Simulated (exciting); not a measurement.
**CaClF (Rorisite): the F K edge from the Bethe–Salpeter equation**

How far do the exchange and direct terms reshape the F K edge of CaClF (Rorisite)?

Method: X-ray absorption, core-level Bethe-Salpeter equation, exchange and statically screened direct term, Tamm-Dancoff, all-electron LAPW+lo LDA, in exciting sodium.

## 1. Starting point

Symmetry: P4/nmm, No. 129, tetragonal system. The conventional cell has a = 3.894 Å, b = 3.894 Å, c = 6.818 Å, α = 90.00°, β = 90.00°, γ = 90.00°. Ca has 4 F at 2.36 Å and 5 Cl at 2.96 to 3.05 Å nearest. Cl has 5 Ca at 2.96 to 3.05 Å nearest. Nearest to F lie 4 Ca at 2.36 Å. Farther neighbours and most contacts between anions are not listed.

Coordinates:

```xyz
6
Lattice="3.8940 0.0000 0.0000 0.0000 3.8940 0.0000 0.0000 0.0000 6.8180" Properties=species:S:1:pos:R:3 pbc="T T T"
Ca    0.0000    1.9470    5.4803
Ca    1.9470    0.0000    1.3377
Cl    0.0000    1.9470    2.4327
Cl    1.9470    0.0000    4.3853
F     1.9470    1.9470    0.0000
F     0.0000    0.0000    0.0000
```

Differences between curves are given as r.m.s. difference over r.m.s. height.

## 2. Ground state

The species files are the program's own, with muffin-tin radii set in the input.

input.xml

```
<input>
  <title>CaClF</title>
  <structure speciespath="." autormt="false" epslat="1.0e-5">
    <crystal>
      <basevect>7.3585935279 0.0000000000 0.0000000000</basevect>
      <basevect>0.0000000000 7.3585935279 0.0000000000</basevect>
      <basevect>0.0000000000 0.0000000000 12.8841527153</basevect>
    </crystal>
    <species speciesfile="Ca.xml" rmt="2.464">
      <atom coord="0.0000000000 0.5000000000 0.8038000000"/>
      <atom coord="0.5000000000 0.0000000000 0.1962000000"/>
    </species>
    <species speciesfile="Cl.xml" rmt="2.300">
      <atom coord="0.0000000000 0.5000000000 0.3568000000"/>
      <atom coord="0.5000000000 0.0000000000 0.6432000000"/>
    </species>
    <species speciesfile="F.xml" rmt="1.866">
      <atom coord="0.5000000000 0.5000000000 0.0000000000"/>
      <atom coord="0.0000000000 0.0000000000 0.0000000000"/>
    </species>
  </structure>
  <groundstate do="fromscratch" xctype="LDA_PW" ngridk="4 4 3" rgkmax="7" gmaxvr="14" nempty="8" swidth="0.001" maxscl="100" epsengy="1e-5"/>
</input>
```

The run is started by

```console
OMP_NUM_THREADS=1 mpirun -n 2 exciting
```

What it wrote:

```text
EXCITING SODIUM started
********************************************************************************
* Ground-state run starting from atomic densities                              *
********************************************************************************
+ Starting initialization                                                      +
 Lattice vectors (cartesian) :
      7.3585935279      0.0000000000      0.0000000000
      0.0000000000      7.3585935279      0.0000000000
      0.0000000000      0.0000000000     12.8841527153
 Reciprocal lattice vectors (cartesian) :
      0.8538568251      0.0000000000      0.0000000000
      0.0000000000      0.8538568251      0.0000000000
      0.0000000000      0.0000000000      0.4876677144
 Unit cell volume                           :     697.6626803302
 Brillouin zone volume                      :       0.3555446213
 Species :    1 (Ca)
     parameters loaded from                 :    Ca.xml
     name                                   :    calcium
     nuclear charge                         :     -20.00000000
     electronic charge                      :      20.00000000
     atomic mass                            :   73057.72470000
     muffin-tin radius                      :       2.46400000
     # of radial points in muffin-tin       :     350
     atomic positions (lattice) :
       1 :   0.00000000  0.00000000  0.00000000
       2 :   0.50000000  0.50000000  0.39240000
 Species :    2 (Cl)
     parameters loaded from                 :    Cl.xml
     name                                   :    chlorine
     nuclear charge                         :     -17.00000000
     electronic charge                      :      17.00000000
     atomic mass                            :   64626.31859000
     muffin-tin radius                      :       2.30000000
     # of radial points in muffin-tin       :     300
     atomic positions (lattice) :
       1 :   0.00000000  0.00000000  0.55300000
       2 :   0.50000000  0.50000000  0.83940000
 Species :    3 (F)
     parameters loaded from                 :    F.xml
     name                                   :    fluorine
     nuclear charge                         :      -9.00000000
     electronic charge                      :       9.00000000
     atomic mass                            :   34631.97043000
     muffin-tin radius                      :       1.86600000
     # of radial points in muffin-tin       :     250
     atomic positions (lattice) :
       1 :   0.50000000  0.00000000  0.19620000
       2 :   0.00000000  0.50000000  0.19620000
 Total number of atoms per unit cell        :       6
 Spin treatment                             :    spin-unpolarised
 Number of Bravais lattice symmetries       :      16
 Number of crystal symmetries               :      16
 k-point grid                               :       4    4    3
 Total number of k-points                   :      12
 k-point set is reduced with crystal symmetries
 R^MT_min * |G+k|_max (rgkmax)              :       7.00000000
 Species with R^MT_min                      :       3 (F)
 Maximum |G+k| for APW functions            :       3.75133976
 Maximum |G| for potential and density      :      14.00000000
 G-vector grid sizes                        :      36    36    60
 Total number of G-vectors                  :   32341
 Maximum angular momentum used for
     APW functions                          :       8
     computing H and O matrix elements      :       8
     potential and density                  :       8
     inner part of muffin-tin               :       2
 Total nuclear charge                       :     -92.00000000
 Total electronic charge                    :      92.00000000
 Total core charge                          :      44.00000000
 Total valence charge                       :      48.00000000
 Number of empty states                     :       8
 Total number of valence states             :      33
 Maximum Hamiltonian size                   :     670
 Maximum number of plane-waves              :     636
 Total number of local-orbitals             :      34
 Exchange-correlation type                  :       3
     Perdew-Wang, Phys. Rev. B 45, 13244 (1992)
 Smearing scheme                            :    Gaussian
 Smearing width                             :       0.00100000
 Using multisecant Broyden potential mixing
+ Ending initialization                                                        +
********************************************************************************
* Groundstate module started                                                   *
********************************************************************************
 Output level for this task is set to normal
+ Self-consistent loop started                                                 +
 Density and potential initialised from atomic data
+ SCF iteration number :    1                                                  +
 Total energy                               :     -2483.30350551
 _______________________________________________________________
 Fermi energy                               :         0.13558370
 Kinetic energy                             :      2486.90537603
 Coulomb energy                             :     -4827.19036148
 Exchange energy                            :      -135.80365528
 Correlation energy                         :        -7.21486477
 DOS at Fermi energy (states/Ha/cell)       :         0.00000000
 Electron charges :
     core                                   :        44.00000000
     core leakage                           :         0.00001506
     valence                                :        48.00000000
     interstitial                           :         5.71344644
     charge in muffin-tin spheres :
                  atom     1    Ca          :        18.12973793
                  atom     2    Ca          :        18.12973793
                  atom     3    Cl          :        15.96845236
                  atom     4    Cl          :        15.96845236
                  atom     5     F          :         9.04508648
                  atom     6     F          :         9.04508648
     total charge in muffin-tins            :        86.28655356
     total charge                           :        92.00000000
 Estimated fundamental gap                  :         0.20086794
        valence-band maximum at    1      0.0000  0.0000  0.0000
     conduction-band minimum at    1      0.0000  0.0000  0.0000
[... further iterations ...]
| Convergence targets achieved. Performing final SCF iteration                 +
 Total energy                               :     -2477.22744031
 _______________________________________________________________
 Fermi energy                               :         0.14521473
 Kinetic energy                             :      2489.75905821
 Coulomb energy                             :     -4824.42955766
 Exchange energy                            :      -135.35959837
 Correlation energy                         :        -7.19734249
 DOS at Fermi energy (states/Ha/cell)       :         0.00000000
 Electron charges :
     core                                   :        44.00000000
     core leakage                           :         0.00001518
     valence                                :        48.00000000
     interstitial                           :         6.09085723
     charge in muffin-tin spheres :
                  atom     1    Ca          :        18.20881628
                  atom     2    Ca          :        18.20881628
                  atom     3    Cl          :        15.93404330
                  atom     4    Cl          :        15.93404330
                  atom     5     F          :         8.81171180
                  atom     6     F          :         8.81171180
     total charge in muffin-tins            :        85.90914277
     total charge                           :        92.00000000
 Estimated fundamental gap                  :         0.19820767
        valence-band maximum at    1      0.0000  0.0000  0.0000
     conduction-band minimum at    1      0.0000  0.0000  0.0000
+ Self-consistent loop stopped                                                 +
 STATE.OUT is written
********************************************************************************
* Groundstate module stopped                                                   *
********************************************************************************
 Total time spent (seconds)                 :        73.66
| EXCITING SODIUM stopped                                                      =
```

The job ended after 75 s (2 MPI ranks of Arm Neoverse V1, shared host).

The mesh shows a gap of 5.39 eV. Core levels (Dirac, from the valence top):

```tsv
atom	level	energy (eV)
Ca	1s1/2	-3928.3
Ca	2s1/2	-403.7
Ca	2p1/2	-327.6
Ca	2p3/2	-323.9
Cl	1s1/2	-2732.5
Cl	2s1/2	-242.6
Cl	2p1/2	-183.7
Cl	2p3/2	-182.0
F	1s1/2	-648.3
```

## 3. A richer basis for the empty states

Each species file gets more local orbitals, built from u and its energy derivative at 0.15 Ha and u at 0.9 Ha.

input.xml is that of step 2.

SPECIES.xml, added lines

```
<lo l="L">  <!-- L = 0, 1, 2 -->
  <wf matchingOrder="0" trialEnergy="0.1500" searchE="false"/>
  <wf matchingOrder="1" trialEnergy="0.1500" searchE="false"/>
  <wf matchingOrder="0" trialEnergy="0.9000" searchE="false"/>
</lo>
```

The run is started by

```console
OMP_NUM_THREADS=1 mpirun -n 2 exciting
```

What it wrote:

```text
EXCITING SODIUM started
********************************************************************************
* Ground-state run starting from atomic densities                              *
********************************************************************************
+ Starting initialization                                                      +
[... lattice and species ...]
 Spin treatment                             :    spin-unpolarised
 Number of Bravais lattice symmetries       :      16
[...]
valence-band maximum at    1      0.0000  0.0000  0.0000
     conduction-band minimum at    1      0.0000  0.0000  0.0000
+ Self-consistent loop stopped                                                 +
 STATE.OUT is written
********************************************************************************
* Groundstate module stopped                                                   *
********************************************************************************
 Total time spent (seconds)                 :        88.38
| EXCITING SODIUM stopped                                                      =
[key lines of the parts left out:]
Total energy                               :     -2477.22951208
Fermi energy                               :         0.14559488
```

It took 90 s on 2 MPI ranks.

Against the first ground state the total energy moves by -9 meV an atom and the gap by -0.01 eV.

(Continued in part 2 of 3.)

[Banner, clock and machine lines of the logs are left out without a mark of their own.]

[Logs are printed without paths, hosts, clocks, repeated set-up lines and the standing remarks that a program may print on its own settings, such as how far it seeks lower states.]

[Hosts, paths, dates, database ids (printed as entryN), source tags and the programs' standing remarks are cut or masked in the printed files.]
